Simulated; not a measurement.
# AlN: the band gap under zero-point and thermal motion, part 2 of 5

Aim: by how much do lattice vibrations shift the gap of AlN at 0 K and on heating? The cell was relaxed beforehand at this level; its volume lies 2.3 % under that of the starting entry.

DFT LDA, scalar-relativistic, plane waves, PAW.

So far, gap on the ground-state mesh (eV): step 2 (tighter thresholds) 4.42.

The database entry behind the starting cell differs from later determinations by our own check (inner coordinate u about 0.002 short), so it need not match the best structure at ambient conditions.

## (4) Zone-centre phonons and dielectric response

Polar scattering is set by the two dielectric constants and the longitudinal optical modes, which linear response at the zone centre gives.

Input file input.yaml:

```yaml
crystal:
  lattice:
    - [3.0887565816, 0.0, 0.0]
    - [-1.5443782908, 2.6749416658, 0.0]
    - [0.0, 0.0, 4.9433143071]
  atoms:
    - { symbol: Al, position: [0.3333333333, 0.6666666667, -0.0009915993] }
    - { symbol: Al, position: [0.6666666667, 0.3333333333, 0.4990084007] }
    - { symbol: "N", position: [0.3333333333, 0.6666666667, 0.3809915993] }
    - { symbol: "N", position: [0.6666666667, 0.3333333333, 0.8809915993] }
kpoints:
  mp_grid: { grid: [9, 9, 6] }
hamiltonian:
  xc: lda
scf:
  occupations: { method: fixed }
output:
  eigenvalues: true
phonons:
  method: dfpt
  dielectric: true
  rigid_motions: translations
```

On the command line:

```console
> dft run input.yaml --threads 16 --pin off --max-ram 61440MiB --backend cuda --events-out ev --progress --plain --runs-dir out
```

Numbers of over 12 decimals in the logs are rounded to 6 here.

The log of the run:

```text
[...]
Crystal: 4 atoms, lattice volume = 40.843 Å³
Basis set: ecut = 420 eV, 785 PW (Γ), exchange–correlation on 48×48×72 points (8 copies of the dense FFT grid, shifted against one another)
Bands: 12, of which v1, the nominal top of the filled ones, is band 8 counted from 1 (7 counted from 0)
Symmetry: 12 space group operations
k-points: 140 of 486 (irreducible under 2 space group operations, time reversal used)
[...]
SCF iter   1: F=—  HF=-1779.727033 eV  |F-HF|=—  |Δ(HF+E_count)|=         —  Δρ=9.41e-3  dr2=4.11e-2  ethr=1.77e-3  ⟨swp⟩=4.7  Hψ=9428  notcnv=0  defer=271
[...]
SCF iter   2: F=—  HF=-1779.716208 eV  |F-HF|=—  |Δ(HF+E_count)|=   1.08e-2  Δρ=4.99e-3  dr2=5.63e-3  ethr=2.57e-4  ⟨swp⟩=2.5  Hψ=3970  notcnv=0  defer=280
[...]
SCF iter   7: F=-1779.714171 eV  HF=-1779.714171 eV  |F-HF|=3.87e-12  |Δ(HF+E_count)|=  9.55e-12  Δρ=1.31e-7  dr2=5.00e-12  ethr=1.00e-12  ⟨swp⟩=7.0  Hψ=10472  notcnv=0
SCF 1 converged in 7 iterations: F = -1779.714171 eV  dr2 = 5.00e-12
[...]
NSCF: frozen V_eff on 1 k-points
[...]
DFPT response loops at q = (0, 0, 0) (fractional): preconditioner auto → none (the input reference at scf.mixing.eps_inf says where Resta's filter doesn't serve); β = 0.50; Anderson in place of MSR1; while a model of the screening serves, it and β = 1 on shorter waves in the place of filter and β
[...]
DFPT response loops at Γ: preconditioner auto → none (the input reference at scf.mixing.eps_inf says where Resta's filter doesn't serve); β = 0.50; Broyden in place of MSR1
── the response to a field inside a basis, on 10×10×6 k-points: an SCF that follows is theirs, and a resumed run solves both again ──
[...]
Bands: 9, of which v1, the nominal top of the filled ones, is band 8 counted from 1 (7 counted from 0)
k-points: 90 of 600 (irreducible under 4 space group operations, time reversal used)
[...]
Eigensolver: Dense (90 Hₖ)
SCF iter   1: F=—  HF=-1779.720661 eV  |F-HF|=—  |Δ(HF+E_count)|=         —  Δρ=6.27e-4  dr2=2.29e-5  ethr=1.00e-1
[...]
SCF iter   4: F=-1779.720662 eV  HF=-1779.720662 eV  |F-HF|=7.59e-10  |Δ(HF+E_count)|=   3.78e-7  Δρ=8.60e-6  dr2=8.22e-9  ethr=1.18e-8
SCF 1 converged in 4 iterations: F = -1779.720662 eV  dr2 = 8.22e-9
[...]
SCF converged after 7 iterations
Free energy (F): -1779.714171 eV
[...]
Internal energy: -1779.714171 eV  (E = F + TS)
E sigma→0 (E₀):  -1779.714171 eV
Fermi energy:    7.101841 eV
[...]
--- Band table (eV; the first three rows and the last of 140) ---
  k-point 0: bands = [... 4 lower, 6.2152, 6.8738, 6.8738, 7.1018, 11.5183, 13.8382, 17.7582, 18.2127]
  k-point 1: bands = [... 4 lower, 6.2569, 6.5043, 6.8270, 6.8270, 11.9953, 13.9125, 17.5789, 18.1808]
  k-point 2: bands = [... 4 lower, 6.3718, 6.3718, 6.7013, 6.7013, 12.9247, 13.9978, 17.2848, 18.2327]
  k-point 139: bands = [... 4 lower, 4.4701, 4.4701, 5.9976, 5.9976, 13.6468, 13.6468, 16.4279, 16.4279]
--- Phonons (Γ-DFPT): 4 representative perturbations + reference (Σ response iterations 16) ---
  k mesh reduced under 2 symmetry operations, with k and −k counted as one. Each operation leaves every solved perturbation unchanged. A smaller set is not considered because the run solves the response to a homogeneous field
  ASR residual: 6.905e-5 → 0.000e0 eV/Å²; symmetrization residual: 2.627e-10 eV/Å²
  ASR residual per site (eV/Å²): 2.32e-5 2.32e-5 6.90e-5 6.90e-5
  Γ frequencies (cm⁻¹): 0.00 0.00 0.00 239.55 239.55 553.31 620.10 666.43 666.43 677.97 677.97 729.24
  ε∞ (high-frequency dielectric tensor):
        4.397328    -0.000000     0.000000
       -0.000000     4.397328    -0.000000
        0.000000    -0.000000     4.619798
  ε⁰ (static dielectric tensor: ions relaxed, cell fixed):
        8.024825    -0.000000     0.000000
       -0.000000     8.024825     0.000000
        0.000000     0.000000     9.525084
  ε⁰ − ε∞ (ionic part):
        3.627497    -0.000000     0.000000
       -0.000000     3.627497     0.000000
        0.000000     0.000000     4.905286
  softest optical mode at Γ: 239.55 cm⁻¹; the repairs (sum rule, projections) moved no ω² at Γ by more than (1.16 cm⁻¹)²
  Born effective charges Z* (e; rows j = field, columns β = displacement):
    site 0:
         2.52594   -0.00000    0.00000
         0.00000    2.52594   -0.00000
         0.00000    0.00000    2.68658
    site 1:
         2.52594   -0.00000    0.00000
         0.00000    2.52594   -0.00000
         0.00000   -0.00000    2.68658
    site 2:
        -2.52594    0.00000   -0.00000
        -0.00000   -2.52594    0.00000
        -0.00000    0.00000   -2.68658
    site 3:
        -2.52594    0.00000   -0.00000
        -0.00000   -2.52594   -0.00000
        -0.00000   -0.00000   -2.68658
  Z* charge neutrality: 1.667e-3 e pre-enforcement
  solved inside a basis spanned on kpoints, on 10×10×6 k-points, its susceptibility summed on 16×16×10: ε∞ is read to err by 1.4e-2, Z* by 1.0e-2 e (field_mesh: kpoints solves on kpoints); Z* is corrected for what the basis lacks
  optical modes at Γ without the LO–TO term, one row a degenerate level:
      ω (cm⁻¹)  modes    IR ((D/Å)²/amu)
        239.55      2             0.0000
        553.31      1             0.0000
        620.10      1            36.1196
        666.43      2             0.0000
        677.97      2            63.8586
        729.24      1             0.0000
  optical modes at Γ + LO–TO along q̂ = [1.0000, 0.0000, 0.0000]:
      ω (cm⁻¹)  modes    IR ((D/Å)²/amu)
        239.55      2             0.0000
        553.31      1             0.0000
        620.10      1            36.1196
        666.43      2             0.0000
        677.97      1            31.9293
        729.24      1             0.0000
        915.87      1            31.9293
  optical modes at Γ + LO–TO along q̂ = [0.0000, 1.0000, 0.0000]:
      ω (cm⁻¹)  modes    IR ((D/Å)²/amu)
        239.55      2             0.0000
        553.31      1             0.0000
        620.10      1            36.1196
        666.43      2             0.0000
        677.97      1            31.9293
        729.24      1             0.0000
        915.87      1            31.9293
  optical modes at Γ + LO–TO along q̂ = [0.0000, 0.0000, 1.0000]:
      ω (cm⁻¹)  modes    IR ((D/Å)²/amu)
        239.55      2             0.0000
        553.31      1             0.0000
        666.43      2             0.0000
        677.97      2            63.8586
        729.24      1             0.0000
        890.40      1            36.1196
```

Wall time 5.1 s (1 × NVIDIA GB200 with 16 threads of Arm Neoverse V2, shared host); peak memory 1.5 GiB.

Numbers from this step:

| Property | Result |
| --- | --- |
| point group | 6mm |

ε∞:

```
4.40 0.00 0.00
0.00 4.40 0.00
0.00 0.00 4.62
```

ε₀ (ions relaxed, fixed cell):

```
8.02 0.00 0.00
0.00 8.02 0.00
0.00 0.00 9.53
```

Born charge (rows field, columns displacement) (e), principal values of the symmetric part by kind of site:

```
atom  atoms with these values    low  middle   high   mean
 Al1                        2   2.53    2.53   2.69   2.58
  N3                        2  -2.69   -2.53  -2.53  -2.58
```

In full for Al1:

```
2.53 0.00 0.00
0.00 2.53 0.00
0.00 0.00 2.69
```

Transverse modes. Lines of the infrared spectrum (strongest = 100):

```
position (cm⁻¹)  label  IR intensity ((D/A)^2/amu), degenerate modes summed, relative
            240     E2                                                            0.0
            553     B1                                                            0.0
            620     A1                                                             57
            666     E2                                                            0.0
            678     E1                                                            100
            729     B1                                                            0.0
```

No LO-TO term; unit eigenvectors of the mass-weighted matrix. Modes at Γ, with each element's share of the kinetic energy:

```
mode  frequency (cm⁻¹)  symmetry  Al %  N %
   1               0.0         -    66   34
   2               0.0         -    66   34
   3               0.0         -    66   34
   4             239.5        E2    71   29
   5             239.5        E2    71   29
   6             553.3        B1   100    0
   7             620.1        A1    34   66
   8             666.4        E2    29   71
   9             666.4        E2    29   71
  10             678.0        E1    34   66
  11             678.0        E1    34   66
  12             729.2        B1     0  100
```

Displacements in mode 4 (239.5 cm⁻¹), the largest set to 1:
```
Al1 -1.00  0.00  0.00
Al2  1.00  0.00  0.00
N3   0.89  0.00  0.00
N4  -0.89  0.00  0.00
```

Displacements in mode 6 (553.3 cm⁻¹), the largest set to 1:
```
Al1  0.00  0.00 -1.00
Al2  0.00  0.00  1.00
N3   0.00  0.00 -0.01
N4   0.00  0.00  0.01
```

The ions raise the dielectric constant from 4.47 to 8.52, as means over the axes. At Γ itself the modes leave out the LO-TO term; with it the longitudinal polar modes lie above their transverse partners.

## (5) Phonons, k-mesh 10×10×6, q mesh 2×2×1

input.yaml, the sections that differ from step 4:

```yaml
kpoints:
  mp_grid: { grid: [10, 10, 6] }
phonons:
  method: dfpt
  qmesh: [2, 2, 1]
  temperatures: { t_max: 1000, t_step: 50 }
  qpath:
    path:
      - [[0.0, 0.0, 0.0], [0.5, 0.0, 0.0], [0.33333333, 0.33333333, 0.0], [0.0, 0.0, 0.0], [0.0, 0.0, 0.5], [0.5, 0.0, 0.5], [0.33333333, 0.33333333, 0.5], [0.0, 0.0, 0.5]]
      - [[0.5, 0.0, 0.5], [0.5, 0.0, 0.0]]
      - [[0.33333333, 0.33333333, 0.0], [0.33333333, 0.33333333, 0.5]]
    npoints: 10
# crystal, hamiltonian, scf, output: as in step 4
```

The log of the run:

```text
[...]
GPU FFT provider: cuFFT
GPU libraries: cuBLAS 13.8.1, cuFFT 12.4.0, cuSOLVER 12.3.2
[...]
Crystal: 4 atoms, lattice volume = 40.843 Å³
Basis set: ecut = 420 eV, 785 PW (Γ), exchange–correlation on 48×48×72 points (8 copies of the dense FFT grid, shifted against one another)
Bands: 12, of which v1, the nominal top of the filled ones, is band 8 counted from 1 (7 counted from 0)
Symmetry: 12 space group operations
k-points: 56 of 600 (time reversal used)
[...]
GPU buffer pool allocated for 20736 grid points (all kernels)
[...]
SCF iter   1: F=—  HF=-1779.727132 eV  |F-HF|=—  |Δ(HF+E_count)|=         —  Δρ=9.41e-3  dr2=4.12e-2  ethr=1.77e-3  ⟨swp⟩=4.8  Hψ=3769  notcnv=0  defer=105
[...]
SCF iter   7: F=-1779.714267 eV  HF=-1779.714267 eV  |F-HF|=3.18e-12  |Δ(HF+E_count)|=  1.25e-11  Δρ=1.37e-7  dr2=5.29e-12  ethr=1.00e-12  ⟨swp⟩=6.9  Hψ=4283  notcnv=0
SCF 1 converged in 7 iterations: F = -1779.714267 eV  dr2 = 5.29e-12
[...]
SCF converged after 7 iterations
Free energy (F): -1779.714267 eV
[...]
Internal energy: -1779.714267 eV  (E = F + TS)
E sigma→0 (E₀):  -1779.714267 eV
Fermi energy:    7.101841 eV
[...]
--- Band table (eV; the first three rows and the last of 56) ---
  k-point 0: bands = [... 4 lower, 6.2152, 6.8738, 6.8738, 7.1018, 11.5183, 13.8382, 17.7582, 18.2127]
  k-point 1: bands = [... 4 lower, 6.2569, 6.5043, 6.8270, 6.8270, 11.9953, 13.9125, 17.5789, 18.1808]
  k-point 2: bands = [... 4 lower, 6.3718, 6.3718, 6.7013, 6.7013, 12.9247, 13.9978, 17.2848, 18.2327]
  k-point 55: bands = [... 4 lower, 3.3403, 3.3403, 6.2662, 6.2662, 14.1387, 14.1387, 15.3277, 15.3277]
[...]
ASR residual: 7.730e-5 → 0.000e0 eV/Å²; symmetrization residual: 5.841e-10 eV/Å²
  ASR residual per site (eV/Å²): 2.44e-5 2.44e-5 7.73e-5 7.73e-5
[...]
--- Phonons (arbitrary-q DFPT): 2 irreducible q on the 2×2×1 mesh ---
  q = [0.0000, 0.0000, 0.0000] (star 1, of the zone-centre solve; hermiticity 5.38e-11, symmetrization 4.09e-15): -0.00 -0.00 0.00 239.57 239.57 553.31 620.09 666.44 666.44 677.98 677.98 729.25
  q = [0.0000, -0.5000, 0.0000] (star 3, 6 solved perturbations in 1032 linear systems a pass and spin channel, the states on 124 of 600 k-point pairs; hermiticity 8.99e-12, symmetrization 3.74e-15): 224.34 306.03 342.56 405.92 503.86 525.21 644.30 666.35 680.76 681.69 735.65 754.49
  sum rule: each row above includes the acoustic sum rule's correction from the zone centre's row sums; it moved no ω² by more than (1.23 cm⁻¹)²
  mesh force constants: q→R imaginary residual 1.14e-17; ASR residual 7.730e-5 → 0.000e0 eV/Å²; symmetrization residual 2.132e-14 eV/Å²
  interpolated dispersion: 93 rows × 12 modes
  density of states and harmonic sums: on the 24×24×13 q-mesh, interpolated from the force constants of a 2×2×1 supercell (no non-analytic term)
  largest difference from the sums on the solved wave vectors: F 7.49e-2 eV, S 1.39e-4 and C_V 6.45e-5 eV/K
  zero-point energy: 0.388748 eV/cell   skipped modes (ω ≤ 0): 3   left out of the sums: 3.34e-5 of the cell's modes: C_V's classical limit lies that fraction below 3 k_B per atom; for a crystal, a wire or a layer, F and S can be off by more, and a phonons.interpolated_qmesh denser along its periods is the remedy for the sampling
```

Wall time 2.1 s (1 × NVIDIA GB200 with 16 threads); peak memory 1.3 GiB; 4.6 s of CPU time.

Numbers from this step:

* free energy: -1779.7143 eV
* energy per atom: -444.9286 eV
* lowest frequency on the path: 0 cm⁻¹
* zero point energy: 0.3887 eV/cell
* unstable on mesh: no
* share of imaginary modes: 0
* highest frequency on the path or at a solved wavevector: 755.5 cm⁻¹
* mean frequency: 522.6 cm⁻¹
* edges of the widest gap between branches, on path and mesh: 553.3, 620.1 cm⁻¹, widest gap in the spectrum
* Debye temperature (second moment): 1028 K, from the second moment of the spectrum
* logarithmic mean frequency: 482.9 cm⁻¹

No LO-TO term. The phonon branches at the labelled points (cm⁻¹):

```
    point  branch 1  branch 2  branch 3  branch 4  branch 9  branch 10  branch 11  branch 12
        Γ         0         0         0       240       666        678        678        729
  halfway       156       183       296       324       676        680        718        729
        M       224       306       343       406       681        682        736        754
  halfway       291       318       379       414       685        693        731        742
        K       352       352       361       472       702        702        727        727
  halfway       204       209       332       350       677        684        718        732
        Γ         0         0         0       240       666        678        678        729
  halfway        90        90       209       220       668        677        677        716
        A       167       167       167       167       673        673        679        679
  halfway       235       235       348       348       674        674        716        716
        L       290       290       354       354       674        674        747        747
  halfway       340       340       361       361       690        690        738        738
        H       346       346       420       420       704        704        727        727
  halfway       275       275       351       351       682        682        718        718
        A       167       167       167       167       673        673        679        679
jump to L       290       290       354       354       674        674        747        747
  halfway       245       320       328       390       670        679        739        753
        M       224       306       343       406       681        682        736        754
jump to K       352       352       361       472       702        702        727        727
  halfway       349       349       379       457       703        703        727        728
        H       346       346       420       420       704        704        727        727
```

Tetrahedra on 24 24 13, mean over bins of 10 cm⁻¹. Table of phonon density of states by wavenumber; read off at these points:

wavenumber (cm⁻¹), phonon density of states (1/cm⁻¹/cell) and a bar:
```
        5      0.000 
       25      0.000 
       45      0.000 
       65      0.001 
       85      0.001 
      105      0.002 
      125      0.002 #
      145      0.003 #
      165      0.004 #
      185      0.006 #
      205      0.008 ##
      225      0.011 ###
      245      0.014 ####
      265      0.016 ####
      285      0.017 #####
      305      0.022 ######
      325      0.024 ######
      345      0.025 ######
      365      0.022 ######
      395      0.015 ####
      415      0.018 #####
      435      0.012 ###
      455      0.009 ##
      475      0.014 ####
      495      0.020 #####
      515      0.024 ######
      535      0.005 #
      555      0.000 
      575      0.000 
      595      0.000 
      615      0.000 
      635      0.023 ######
      645      0.058 ###############
      655      0.031 ########
      675      0.116 ##############################
      695      0.041 ###########
      715      0.035 #########
      735      0.052 ##############
      755      0.008 ##
```

The highest branch reaches 755 cm⁻¹ on this path, between Γ and M. No branch goes imaginary on this path.

(Part 2 of 5 ends here.)

[Launcher and loader lines and one remark on files are left out of these logs.]

[Logs are printed without paths, hosts, clocks, repeated set-up lines and the standing remarks that a program may print on its own settings, such as how far it seeks lower states.]

[Hosts, paths, dates, database ids (printed as entryN), source tags and the programs' standing remarks are cut or masked in the printed files.]
